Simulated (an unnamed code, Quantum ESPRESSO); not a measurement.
# Be2C (Fm-3m): modes at Γ and the response to a field, part 3 of 3

Aim: the zone-centre modes of Be2C (Fm-3m).

Quantum ESPRESSO 7.5; DFT PBE, scalar-relativistic, plane waves, PseudoDojo norm-conserving pseudopotentials.

So far. Step 6 (Modes with the sum rule): The rule also moves an optical mode by 0.9 cm⁻¹. Step 7 (The LO-TO splitting (1 0 0)): The field moves one mode, from 643 to 935 cm⁻¹; the others stay.

The database entry behind the starting cell differs from later determinations by our own check (0.1 to 0.3 % short, probably kX units), so it need not match the best structure at ambient conditions.

**8. Cross-check with the unnamed code**

A second program on the same cell, potentials, cutoff and meshes tests the implementation of the phonon response, not its convergence. Its field response is summed in its own way. Its k mesh is centred on Γ.

This step: DFT PBE, scalar-relativistic, plane waves, PseudoDojo norm-conserving pseudopotentials (unnamed code).

input.yaml reads:

```yaml
crystal:
  lattice:
    - [-2.1622662806, 0.0, 2.1622662806]
    - [0.0, 2.1622662806, 2.1622662806]
    - [-2.1622662806, 2.1622662806, 0.0]
  atoms:
    - { symbol: Be, position: [0.75, 0.75, 0.75] }
    - { symbol: Be, position: [0.25, 0.25, 0.25] }
    - { symbol: C, position: [0.0, 0.0, 0.0] }
kpoints:
  mp_grid: { grid: [12, 12, 12] }
hamiltonian:
  xc: pbe
  pseudopotentials: { kind: nc, accuracy: standard }
scf:
  occupations: { method: fixed }
output:
  eigenvalues: true
basis:
  ecutwfc: 1034.033
phonons:
  method: dfpt
  dielectric: true
  rigid_motions: translations
```

On the command line:

```sh
$ dft run input.yaml --threads 4 --pin off --max-ram 8192MiB --backend cpu --events-out ev --progress --plain --runs-dir out
```

Numbers of over 12 decimals in the logs are rounded to 6 here.

The program printed:

```text
Warning: basis.ecutwfc = 1034.033 eV is below the records' recommended 1197.300995 eV, and the density's cutoff is lower with it unless basis.ecutrho_ratio is high enough to keep the records' density cutoff: compare with a run at a higher cutoff
Engine: dft, aarch64-unknown-linux-gnu
Pseudopotentials: kind: nc
Pseudopotential: Be, nc, valence charge 4, recommended cutoff 1197.300995 eV (normal), Be.nc.paw (PseudoDojo's, or run here from an input of PseudoDojo's; its table is named by hamiltonian.pseudopotentials.accuracy)
Pseudopotential: C, nc, valence charge 4, recommended cutoff 1115.666836 eV (normal), C.nc.paw (PseudoDojo's, or run here from an input of PseudoDojo's; its table is named by hamiltonian.pseudopotentials.accuracy)
Functional definition: PBE
  parameter kappa = 0.804
  parameter beta = 0.066725
  exchange = pbe_x(kappa = kappa, mu = beta*pi^2/3)
  correlation = pbe_c(beta = beta)
Crystal: 3 atoms, lattice volume = 20.219 Å³
Basis set: ecut = 1034.033 eV, 1471 PW (Γ), exchange–correlation on 72×72×72 points (8 copies of the dense FFT grid, shifted against one another)
Bands: 10, of which v1, the nominal top of the filled ones, is band 6 counted from 1 (5 counted from 0)
Symmetry: 48 space group operations
k-points: 280 of 1728 (irreducible under 4 space group operations, time reversal used)
Non-local potential: Be, projectors of the file, l = 0: 2, l = 1: 2
Non-local potential: C, projectors of the file, l = 0: 2, l = 1: 2
Initial density: superposition of atomic densities (chi_scale 0.1, normalization cell, long waves kept (reshape's long-wave potential 0.00 eV rms))
Initial wavefunctions: pseudopotential atomic-orbital guess
Functional: x = pbe(κ = 0.804, μ = 0.219515), c = pbe(β = 0.066725)
SCF iter   1: F=—  HF=-924.690260 eV  |F-HF|=—  |Δ(HF+E_count)|=         —  Δρ=9.24e-2  dr2=2.09e0  ethr=3.10e-3  ⟨swp⟩=4.0  Hψ=17652  notcnv=0  defer=505
preconditioner: auto → none  [insulator: Δε(μ)=2.330 eV  Ē_g=14.351 eV  n_scr=0 (ndim 8)  ℏωp=23.4 eV  f_vac=0.000  ε∞_Penn≈3.6]
SCF iter   2: F=—  HF=-924.101073 eV  |F-HF|=—  |Δ(HF+E_count)|=   5.89e-1  Δρ=3.44e-2  dr2=1.58e-1  ethr=3.10e-3  ⟨swp⟩=2.2  Hψ=6921  notcnv=0  defer=455
SCF iter   3: F=—  HF=-924.068007 eV  |F-HF|=—  |Δ(HF+E_count)|=   3.31e-2  Δρ=1.44e-2  dr2=2.63e-2  ethr=1.31e-3  ⟨swp⟩=2.3  Hψ=4151  notcnv=0  defer=549
SCF iter   4: F=—  HF=-924.067370 eV  |F-HF|=—  |Δ(HF+E_count)|=   6.37e-4  Δρ=2.51e-3  dr2=8.36e-4  ethr=2.19e-4  ⟨swp⟩=2.0  Hψ=3363  notcnv=0  defer=557
SCF iter   5: F=—  HF=-924.067448 eV  |F-HF|=—  |Δ(HF+E_count)|=   7.73e-5  Δρ=2.29e-4  dr2=7.05e-6  ethr=6.97e-6  ⟨swp⟩=2.5  Hψ=3871  notcnv=0  defer=557
SCF iter   6: F=—  HF=-924.067427 eV  |F-HF|=—  |Δ(HF+E_count)|=   2.02e-5  Δρ=1.39e-5  dr2=3.26e-8  ethr=5.87e-8  ⟨swp⟩=2.0  Hψ=3727  notcnv=0
SCF iter   7: F=—  HF=-924.067428 eV  |F-HF|=—  |Δ(HF+E_count)|=   9.46e-7  Δρ=6.37e-7  dr2=6.72e-11  ethr=1.00e-12  ⟨swp⟩=6.8  Hψ=17920  notcnv=0
SCF iter   8: F=-924.067428 eV  HF=-924.067428 eV  |F-HF|=2.27e-13  |Δ(HF+E_count)|=  1.05e-11  Δρ=3.05e-8  dr2=1.40e-13  ethr=1.00e-12  ⟨swp⟩=4.3  Hψ=11660  notcnv=0
SCF 1 converged in 8 iterations: F = -924.067428 eV  dr2 = 1.40e-13
NSCF: frozen V_eff on 2 k-points
DFPT response loops at Γ: preconditioner auto → none (the input reference at scf.mixing.eps_inf says where Resta's filter doesn't serve); β = 0.50; Broyden in place of MSR1
── the response to a field inside a basis, on 12×12×12 k-points: an SCF that follows is theirs, and a resumed run solves both again ──
Bands: 7, of which v1, the nominal top of the filled ones, is band 6 counted from 1 (5 counted from 0)
k-points: 182 of 1728 (irreducible under 12 space group operations)
Initial density: handed on by an earlier stage of this run
Initial wavefunctions: pseudopotential atomic-orbital guess (no wavefunctions were taken with the density)
Eigensolver: Dense (182 Hₖ)
SCF iter   1: F=—  HF=-924.071840 eV  |F-HF|=—  |Δ(HF+E_count)|=         —  Δρ=9.43e-4  dr2=8.61e-6  ethr=1.00e-1
preconditioner: auto → none  [insulator: Δε(μ)=1.373 eV  Ē_g=10.985 eV  n_scr=0 (ndim 8)  ℏωp=23.4 eV  f_vac=0.000  ε∞_Penn≈5.5]
SCF iter   2: F=—  HF=-924.071844 eV  |F-HF|=—  |Δ(HF+E_count)|=   3.86e-6  Δρ=4.61e-4  dr2=1.99e-6  ethr=7.18e-8
SCF iter   3: F=-924.071845 eV  HF=-924.071845 eV  |F-HF|=5.72e-9  |Δ(HF+E_count)|=   1.45e-6  Δρ=1.08e-5  dr2=1.03e-8  ethr=1.66e-8
SCF 1 converged in 3 iterations: F = -924.071845 eV  dr2 = 1.03e-8
DFPT response loops at Γ: mixed as the last ones told, above
SCF converged after 8 iterations
Free energy (F): -924.067428 eV
Harris-Foulkes:  -924.067428 eV  (|F-HF|=2.27e-13)
Internal energy: -924.067428 eV  (E = F + TS)
E sigma→0 (E₀):  -924.067428 eV
Fermi energy:    10.148206 eV
--- Per-component energies (eV) ---
  E_band       = -328.135239
  E_kinetic    = 591.479515
  E_local      = -452.152322  (includes V_loc(G=0)·N_el)
  E_nonlocal   = -490.795569
  E_hartree    = 130.929160
  E_xc         = -193.627878
  E_vxc        = -238.525178  (∫ρ·V_xc dr)
  E_ewald      = -509.900333
  E_smearing   = -0.000000  (= −TS)
  E_closure    = 0.000000  (closes the sum)
  Σ components = -924.067428   (vs F -924.067428, Δ=0.00e0)
--- Band table (eV; the first three rows and the last of 280) ---
  k-point 0: bands = ["-89.4641", "-89.4258", "-4.9025", "10.1482", "10.1482", "10.1482", "14.3279", "14.3279", "14.3279", "16.9421"]
  k-point 1: bands = ["-89.4633", "-89.4270", "-4.7916", "9.1711", "9.9286", "9.9286", "14.6491", "14.6491", "14.9652", "17.2044"]
  k-point 2: bands = ["-89.4615", "-89.4293", "-4.4620", "7.2906", "9.4575", "9.4575", "15.2991", "15.2991", "15.8097", "17.9507"]
  k-point 279: bands = ["-89.4507", "-89.4392", "-1.2911", "3.3770", "5.4119", "5.4119", "11.3247", "15.9626", "23.4516", "23.4516"]
--- Phonons (Γ-DFPT): 2 representative perturbations + reference, on 280 of 1728 k-points (Σ response iterations 7) ---
  k mesh reduced under 4 symmetry operations, with k and −k counted as one. Each operation leaves every solved perturbation unchanged. A smaller set is not considered because the run solves the response to a homogeneous field
  ASR residual: 4.169e-5 → 0.000e0 eV/Å²; symmetrization residual: 4.605e-6 eV/Å²
  ASR residual per site (eV/Å²): 4.17e-5 4.17e-5 2.34e-5
  Γ frequencies (cm⁻¹): 0.00 0.00 0.00 643.54 643.54 643.54 703.77 703.77 703.77
  ε∞ (high-frequency dielectric tensor):
        6.943800     0.000000    -0.000000
        0.000000     6.943800     0.000000
       -0.000000     0.000000     6.943800
  ε⁰ (static dielectric tensor: ions relaxed, cell fixed):
       14.670416    -0.000000    -0.000000
       -0.000000    14.670416     0.000000
       -0.000000     0.000000    14.670416
  ε⁰ − ε∞ (ionic part):
        7.726616    -0.000000    -0.000000
       -0.000000     7.726616     0.000000
       -0.000000     0.000000     7.726616
  softest optical mode at Γ: 643.54 cm⁻¹; the repairs (sum rule, projections) moved no ω² at Γ by more than (1.58 cm⁻¹)²
  Born effective charges Z* (e; rows j = field, columns β = displacement):
    site 0:
         1.53925   -0.00000    0.00000
         0.00000    1.53925    0.00000
        -0.00000   -0.00000    1.53925
    site 1:
         1.53925   -0.00000    0.00000
         0.00000    1.53925   -0.00000
        -0.00000   -0.00000    1.53925
    site 2:
        -3.07850    0.00000   -0.00000
        -0.00000   -3.07850    0.00000
         0.00000    0.00000   -3.07850
  Z* charge neutrality: 4.530e-4 e pre-enforcement
  solved inside a basis spanned on kpoints, on 12×12×12 k-points, its susceptibility summed on 16×16×16: ε∞ is read to err by 2.1e-2, Z* by 1.0e-2 e (field_mesh: kpoints solves on kpoints); Z* is corrected for what the basis lacks
  optical modes at Γ without the LO–TO term, one row a degenerate level:
      ω (cm⁻¹)  modes    IR ((D/Å)²/amu)
        643.54      3            91.0030
        703.77      3             0.0000
  optical modes at Γ + LO–TO along q̂ = [1.0000, 0.0000, 0.0000]:
      ω (cm⁻¹)  modes    IR ((D/Å)²/amu)
        643.54      2            60.6687
        703.77      3             0.0000
        935.40      1            30.3343
  optical modes at Γ + LO–TO along q̂ = [0.0000, 1.0000, 0.0000]:
      ω (cm⁻¹)  modes    IR ((D/Å)²/amu)
        643.54      2            60.6687
        703.77      3             0.0000
        935.40      1            30.3343
  optical modes at Γ + LO–TO along q̂ = [0.0000, 0.0000, 1.0000]:
      ω (cm⁻¹)  modes    IR ((D/Å)²/amu)
        643.54      2            60.6687
        703.77      3             0.0000
        935.40      1            30.3343
```

Run time: 23 s. Hardware: 4 threads of Arm Neoverse V2, shared host; peak memory 0.85 GiB; 89 s of CPU time.

This step gave:

```yaml
gap_on_the_k_mesh: 1.176 eV
sum_rule_residual_before_enforcement: 4.17e-5 eV/Å²
miss_of_the_charge_sum_rule: 4.53e-4 e
estimated_error_of_the_dielectric_tensor: 0.02125
estimated_error_of_the_born_charges: 0.009977 e
highest_optical_zone_centre_mode_no_lo_to_term: 703.8 cm⁻¹
lowest_optical_zone_centre_mode: 643.5 cm⁻¹
mean_high_frequency_dielectric_constant: 6.944
mean_static_dielectric_constant: 14.67
highest_mode_moved_by_the_lo_to_term: 935.4 cm⁻¹
```

Transverse modes. Infrared lines, with heights relative to the strongest:

| position (cm⁻¹) | label | IR intensity ((D/Å)²/amu), degenerate modes summed, relative |
| --- | --- | --- |
| 644 | T1u | 100 |
| 704 | T2g | 0.0 |

**9. The two compared: QE PseudoDojo and the unnamed code, PseudoDojo**

Numbers from this step:

* root-mean-square difference: 0.29 cm⁻¹
* largest difference: 0.38 cm⁻¹

Frequencies side by side, by row:

| q (reciprocal lattice) | mode | QE PseudoDojo (cm⁻¹) | unnamed code, PseudoDojo (cm⁻¹) |
| --- | --- | --- | --- |
| 0 0 0 | 1 | 0 | 0 |
| 0 0 0 | 2 | 0 | 0 |
| 0 0 0 | 3 | 0 | 0 |
| 0 0 0 | 4 | 643.2 | 643.5 |
| 0 0 0 | 5 | 643.2 | 643.5 |
| 0 0 0 | 6 | 643.2 | 643.5 |
| 0 0 0 | 7 | 703.6 | 703.8 |
| 0 0 0 | 8 | 703.6 | 703.8 |
| 0 0 0 | 9 | 703.6 | 703.8 |

The two runs side by side. Further quantities:

| quantity | QE PseudoDojo | unnamed code, PseudoDojo |
| --- | --- | --- |
| mean ε∞ | 6.946 | 6.944 |
| largest Born charge in size (e; the first before, the second after the charge sum rule) | 3.079 | 3.079 |

At the zone centre the largest difference (acoustic modes at Γ apart) is 0.05 % of the highest mode.

**10. What came out**

```json
{
 "space group after relaxation": "Fm-3m",
 "volume per atom": "6.74 Å³",
 "gap on the k-mesh": "1.18 eV",
 "highest optical zone-centre mode (no LO-TO term)": "703.6 cm⁻¹",
 "lowest optical zone-centre mode": "643.2 cm⁻¹",
 "highest mode moved by the LO-TO term": "935.2 cm⁻¹",
 "mean high-frequency dielectric constant": "6.95",
 "largest Born charge in size (third of the trace)": "3.08 e",
 "mean static dielectric constant": "14.7",
 "imaginary optical modes at the zone centre (no q mesh in this session)": "none",
 "largest difference from the unnamed code, PseudoDojo": "0.38 cm⁻¹"
}
```

In words: At the PBE level the optical modes of Be2C (Fm-3m) at the zone centre (no LO-TO term) run from 643 to 704 cm⁻¹. Along the directions run, the highest mode that the macroscopic field moves lies at 935 cm⁻¹. Lattice motion raises the mean dielectric constant from 6.946 to 14.69. Before the sum rule the acoustic modes at Γ stand as far as 30 cm⁻¹ from zero, an error of the finite basis and grid. Of the 6 optical modes, 3 are infrared active alone and 3 are Raman active alone; inversion symmetry keeps the two sets apart. QE PseudoDojo and the unnamed code, PseudoDojo agree to 0.38 cm⁻¹ (0.05 % of the highest mode compared) on all solved modes but the acoustic ones at Γ, without the LO-TO term. Left out of this account: LDA with PseudoDojo NC, since its relaxed cell still carried stress; PW91 with GBRV ultrasoft, since it is gradient-corrected and no frozen-mode check or second program bears its response out; RPBE with PseudoDojo NC, since it is gradient-corrected and no frozen-mode check or second program bears its response out. What is said of the levels holds for those shown. These are harmonic frequencies at zero temperature: anharmonic shifts and linewidths and thermal expansion are left out. The relaxation ran at 76 Ry, under the 88 Ry recommended for these files; the stress of so short a basis can leave the cell about one per cent too small. The unnamed code warns that the cutoff lies 14 % under the one recommended for these files; agreement at one cutoff is not convergence.

[Host names and launcher messages were left out of these logs when they were recorded.]

[Logs are printed without paths, hosts, clocks, repeated set-up lines and the standing remarks that a program may print on its own settings, such as how far it seeks lower states.]

[Hosts, paths, dates, database ids (printed as entryN), source tags and the programs' standing remarks are cut or masked in the printed files.]
